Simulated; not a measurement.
# Optical spectrum of RaF2, level by level, part 2 of 2

How far do the settings move the optical read-outs of RaF2? The cell comes from an older database entry, whose edges can differ from later determinations, mostly by under a per cent.

unnamed code; DFT, PBE, plane-wave PAW, default files, scalar-relativistic, independent-particle optical response without local fields.

So far, electronic dielectric constant ε∞, mean over x, y and z (by symmetry where fewer were run): step 2 (spectrum, PBE, no local fields) 2.60; step 5 (static response with local fields, r2SCAN) 2.31.

The database entry behind the starting cell is an old determination (1936), so it need not match the best structure at ambient conditions.

**7. Hybrid HSE06**

A hybrid functional mixes in exact exchange, which opens the gap towards quasiparticle values at a higher cost.

This step: DFT, HSE06, plane-wave PAW, default files, scalar-relativistic, independent-particle optical response without local fields (unnamed code).

input.yaml

```yaml
crystal:
  lattice:
    - [0.0, 3.184, 3.184]
    - [3.184, 0.0, 3.184]
    - [3.184, 3.184, 0.0]
  atoms:
    - { symbol: Ra, position: [0.0, 0.0, 0.0] }
    - { symbol: F, position: [0.75, 0.75, 0.75] }
    - { symbol: F, position: [0.25, 0.25, 0.25] }
kpoints:
  mp_grid: { grid: [5, 5, 5] }
scf:
  occupations: { method: fixed }
  n_extra_bands: 14
hamiltonian:
  xc: hse06
  pseudopotentials: { kind: paw }
output:
  optics:
    e_range: [0, 12]
    de: 0.05
    sigma: 0.2
    nscf_kmesh: { grid: [6, 6, 6] }
    bands: scf
```

Started as:

```bash
$ dft run input.yaml --threads 4 --pin off --max-ram 8192MiB --backend cpu --events-out ev --progress --plain --runs-dir out
```

Numbers of over 12 decimals in the logs are rounded to 6 here.

Output:

```text
scf.n_extra_bands = 14 over 17 filled bands (N_el = 34.0): the run solves 31 bands
Engine: dft, x86_64-unknown-linux-gnu
Pseudopotentials: kind: paw
Pseudopotential: Ra, paw, valence charge 20, recommended cutoff 540 eV (normal), Ra.paw
Pseudopotential: F, paw, valence charge 7, recommended cutoff 420 eV (normal), F.paw
Functional definition: HSE06
  parameter a = 0.25
  parameter omega = 0.11/bohr
  exchange = pbe_x - a*pbe_x_sr(omega) + a*exact_x_sr(omega)
  correlation = pbe_c
davidson cushion auto → on  (no smearing: the cushion is to keep the highest requested band from converging to the state above it; pin scf.eigensolver.cushion to override)
Crystal: 3 atoms, lattice volume = 64.558 Å³
Basis set: ecut = 540 eV, 1837 PW (Γ)
Bands: 31, of which v1, the nominal top of the filled ones, is band 17 counted from 1 (16 counted from 0)
Symmetry: 48 space group operations
Space group: Fm-3m (ITA 225), of the structure as read, at distance tolerance 4.0e-5 Å
k-points: 10 of 125
Non-local potential: Ra, projectors of the file, l = 0: 3, l = 1: 3, l = 2: 3, l = 3: 3
Non-local potential: F, projectors of the file, l = 0: 2, l = 1: 2, l = 2: 1
PAW form: soft (Blöchl's): semilocal exchange-correlation on the pseudo side does not see the compensation charge
PAW frozen core: Ra, regenerated for the run's functional, and the local potential with it (the file was generated under x = pbe(κ = 0.804, μ = 0.219515), c = pbe(β = 0.066725))
PAW frozen core: F, regenerated for the run's functional, and the local potential with it (the file was generated under x = pbe(κ = 0.804, μ = 0.219515), c = pbe(β = 0.066725))
PAW one-centre angular grid: Ra, 590 points (default); XC on 64 Gauss nodes
PAW one-centre angular grid: F, 110 points (default); XC on 64 Gauss nodes
Initial density: superposition of atomic densities (chi_scale 0.1, normalization cell, long waves kept (reshape's long-wave potential 0.00 eV rms))
Initial wavefunctions: pseudopotential atomic-orbital guess
Functional: x = pbe(κ = 0.804, μ = 0.219515), c = pbe(β = 0.066725), warm-up for x = pbe(κ = 0.804, μ = 0.219515) + 0.25 (exact − pbe) at short range (hse, ω = 0.207870 Å⁻¹), c = pbe(β = 0.066725); HSE06 as pw.x's `hse` composes it (authors' and Libxc's form: `xc: wpbeh`)
SCF iter   1: F=—  HF=-16988.366819 eV  |F-HF|=—  |Δ(HF+E_count)|=         —  Δρ=2.18e-1  dr2=2.91e1  ethr=1.00e-1  ⟨swp⟩=6.3  Hψ=1308  notcnv=0
preconditioner: auto → none  [insulator: Δε(μ)=2.535 eV  Ē_g=14.631 eV  n_scr=14 (ndim 8)  ℏωp=21.7 eV  f_vac=0.027]
SCF iter   2: F=—  HF=-16984.908273 eV  |F-HF|=—  |Δ(HF+E_count)|=    3.46e0  Δρ=1.81e-1  dr2=1.35e1  ethr=8.57e-2  ⟨swp⟩=3.0  Hψ=903  notcnv=0
iter 3 solved again at ethr=1.47e-3 eV; its pass at ethr=3.97e-2 eV (dr2=5.01e-1 eV) is discarded
SCF iter   3: F=—  HF=-16980.754832 eV  |F-HF|=—  |Δ(HF+E_count)|=    4.15e0  Δρ=2.78e-2  dr2=4.60e-1  ethr=1.47e-3  ⟨swp⟩=3.0  Hψ=1465  notcnv=0
[...]
SCF iter   2: F=—  HF=-16982.681775 eV  |F-HF|=—  |Δ(HF+E_count)|=   1.25e-2  Δρ=4.38e-3  dr2=1.83e-2  ethr=1.95e-5  ⟨swp⟩=3.2  Hψ=879  notcnv=0
SCF iter   3: F=—  HF=-16982.677413 eV  |F-HF|=—  |Δ(HF+E_count)|=   4.36e-3  Δρ=1.08e-3  dr2=1.44e-3  ethr=1.95e-5  ⟨swp⟩=3.6  Hψ=910  notcnv=0
SCF iter   4: F=—  HF=-16982.683981 eV  |F-HF|=—  |Δ(HF+E_count)|=   6.57e-3  Δρ=3.82e-4  dr2=8.44e-5  ethr=2.24e-6  ⟨swp⟩=4.1  Hψ=959  notcnv=0
[...]
SCF iter   7: F=-16982.684054 eV  HF=-16982.684054 eV  |F-HF|=8.73e-8  |Δ(HF+E_count)|=   6.44e-6  Δρ=1.58e-5  dr2=8.59e-7  ethr=2.75e-9  ⟨swp⟩=4.0  Hψ=1064  notcnv=0
SCF 2 stopped early in 7 iterations: F = -16982.684054 eV  dr2 = 8.59e-7
hybrid outer 1: dexx = +7.560e-3 eV, tail = 9.64e-6 eV
Exchange kernel: α = 0.2500, screened, ω = 0.2079 Å⁻¹, Wigner–Seitz truncation, v(0) = 1046.2111 eV·Å³, q-mesh 5×5×5, nearest image of the exchange supercell L = 22.51 Å, pair-density grid 24×24×24, without the augmentation charges, whose exchange is taken in its separable form by FFT convolution over the k-point mesh (sized by the pseudopotential files, 30×30×30 at the most), smooth part of the exact exchange by density-matrix convolution
Frozen-core exchange: fock
SCF iter   1: F=—  HF=-16982.684210 eV  |F-HF|=—  |Δ(HF+E_count)|=         —  Δρ=4.31e-5  dr2=7.89e-7  ethr=1.42e-7  ⟨swp⟩=3.2  Hψ=794  notcnv=0
preconditioner: auto → none  [insulator: Δε(μ)=7.962 eV  Ē_g=20.965 eV  n_scr=14 (ndim 8)  ℏωp=21.7 eV  f_vac=0.181]
SCF iter   2: F=—  HF=-16982.684210 eV  |F-HF|=—  |Δ(HF+E_count)|=   6.51e-8  Δρ=1.79e-5  dr2=1.54e-7  ethr=1.75e-9  ⟨swp⟩=3.5  Hψ=910  notcnv=0
iter 3 solved again at ethr=2.74e-11 eV; its pass at ethr=4.22e-10 eV (dr2=9.32e-9 eV) is discarded
SCF iter   3: F=—  HF=-16982.684210 eV  |F-HF|=—  |Δ(HF+E_count)|=   2.59e-8  Δρ=4.83e-6  dr2=2.05e-8  ethr=2.74e-11  ⟨swp⟩=2.5  Hψ=1474  notcnv=0
SCF iter   4: F=—  HF=-16982.684210 eV  |F-HF|=—  |Δ(HF+E_count)|=   5.67e-8  Δρ=1.51e-6  dr2=4.65e-10  ethr=2.72e-11  ⟨swp⟩=4.3  Hψ=997  notcnv=0
SCF iter   5: F=—  HF=-16982.684210 eV  |F-HF|=—  |Δ(HF+E_count)|=  4.11e-10  Δρ=4.26e-7  dr2=1.04e-10  ethr=1.34e-12 (applied; sched 1.13e-12)  ⟨swp⟩=4.2  Hψ=1016  notcnv=0
SCF iter   6: F=-16982.684210 eV  HF=-16982.684210 eV  |F-HF|=3.64e-12  |Δ(HF+E_count)|=  2.18e-11  Δρ=5.56e-8  dr2=2.30e-12  ethr=1.00e-12  ⟨swp⟩=2.0  Hψ=690  notcnv=0
SCF 3 converged in 6 iterations: F = -16982.684210 eV  dr2 = 2.30e-12
hybrid outer 2: dexx = +1.045e-7 eV, tail = 2.40e-9 eV, Δε = 9.73e-4 eV (about 1.78e-5 eV left of the loop's levels)
Exchange kernel: α = 0.2500, screened, ω = 0.2079 Å⁻¹, Wigner–Seitz truncation, v(0) = 1046.2111 eV·Å³, q-mesh 5×5×5, nearest image of the exchange supercell L = 22.51 Å, pair-density grid 24×24×24, without the augmentation charges, whose exchange is taken in its separable form by FFT convolution over the k-point mesh (sized by the pseudopotential files, 30×30×30 at the most), smooth part of the exact exchange by density-matrix convolution
Frozen-core exchange: fock
[...]
SCF 4 converged in 2 iterations: F = -16982.684210 eV  dr2 = 2.70e-12
hybrid outer 3: dexx = +5.014e-11 eV, tail = 1.46e-11 eV, Δε = 4.10e-5 eV (about 3.37e-6 eV left of the loop's levels)
NSCF: frozen V_eff on 16 k-points
Exchange-term sweep: 0 of 16 (spin, k) points
Exchange-term sweep: 1 of 16 (spin, k) points
Exchange-term sweep: 2 of 16 (spin, k) points
Exchange-term sweep: 3 of 16 (spin, k) points
Exchange-term sweep: 4 of 16 (spin, k) points
```

Elapsed: 20 min, on 4 threads of Intel Xeon Platinum 8488C (Sapphire Rapids), shared host; peak memory 6.3 GiB.

In the SCF lines HF is the Harris–Foulkes energy and dr2 the Hartree energy of the density residual, in eV; the loop may stop once dr2 is under the threshold and the program's other checks hold. Hψ counts applications of the Hamiltonian.

The run was cut off at the time limit after its SCF cycle had converged; no result of it is taken.

**8. Cost and result**

Missteps, static runs and runs along another axis are left out of this table.

Times are for 4 threads of Intel Xeon Platinum 8488C (Sapphire Rapids), shared host. Results by setting:

```
no.                  run  main peak of Im epsilon, first axis (eV)  electronic dielectric constant ε∞, mean over x, y and z (by symmetry where fewer were run)  absorption onset, first axis (α over 10⁴ cm⁻¹, or the direct gap if that lies higher) (eV)  least direct gap on the mesh (eV)   time  memory (GiB)
  1             spectrum                                     9.975                                                                                       2.601                                                                                       6.234                              6.234  8.8 s          0.94
  2       functional LDA                                     9.817                                                                                       2.669                                                                                       5.895                              5.895  9.3 s          0.94
  3    functional r2SCAN                                     14.68                                                                                       2.452                                                                                       6.825                              6.825   14 s           1.1
  4  spin-orbit coupling                                     13.16                                                                                       2.610                                                                                       6.140                              6.130   68 s           2.2
```

**9. Results**

```yaml
electronic_dielectric_constant_eps_infinity_mean_over_x_y_and_z_by_symmetry_where_fewer_were_run_independent_particles: 2.60
absorption_onset_first_axis_alpha_over_1e4_cm_minus1_or_the_direct_gap_if_that_lies_higher: 6.23 eV
main_peak_of_im_epsilon_first_axis: 9.97 eV
electronic_dielectric_constant_eps_infinity_mean_over_x_y_and_z_by_symmetry_where_fewer_were_run_static_response_with_local_fields_r2scan: 2.31
```

What this shows: ε∞ moves most in “functional r2SCAN” (-6 %) and “functional LDA” (+3 %). It changes by under 1 % in “spin-orbit coupling”. Absorption passes 10⁴ cm⁻¹ from the direct gap on, 6.23 eV, in the ultraviolet, so the visible is passed. In the base spectrum excitons and phonon-assisted transitions are missing, and so are local fields; PBE gaps are as a rule too small, which pulls the onset down and ε∞ up. In the base run ε includes the program's bounded estimate of what the bands above those summed add. Spin-orbit coupling is left out of the base run although heavy atoms are present. Besides steps told in other documents, this task had 1 step that ran out of time; those not told in a step above aren't shown.

[Logs are printed without paths, hosts, clocks, repeated set-up lines and the standing remarks that a program may print on its own settings, such as how far it seeks lower states.]

[Hosts, paths, dates, database ids (printed as entryN), source tags and the programs' standing remarks are cut or masked in the printed files.]
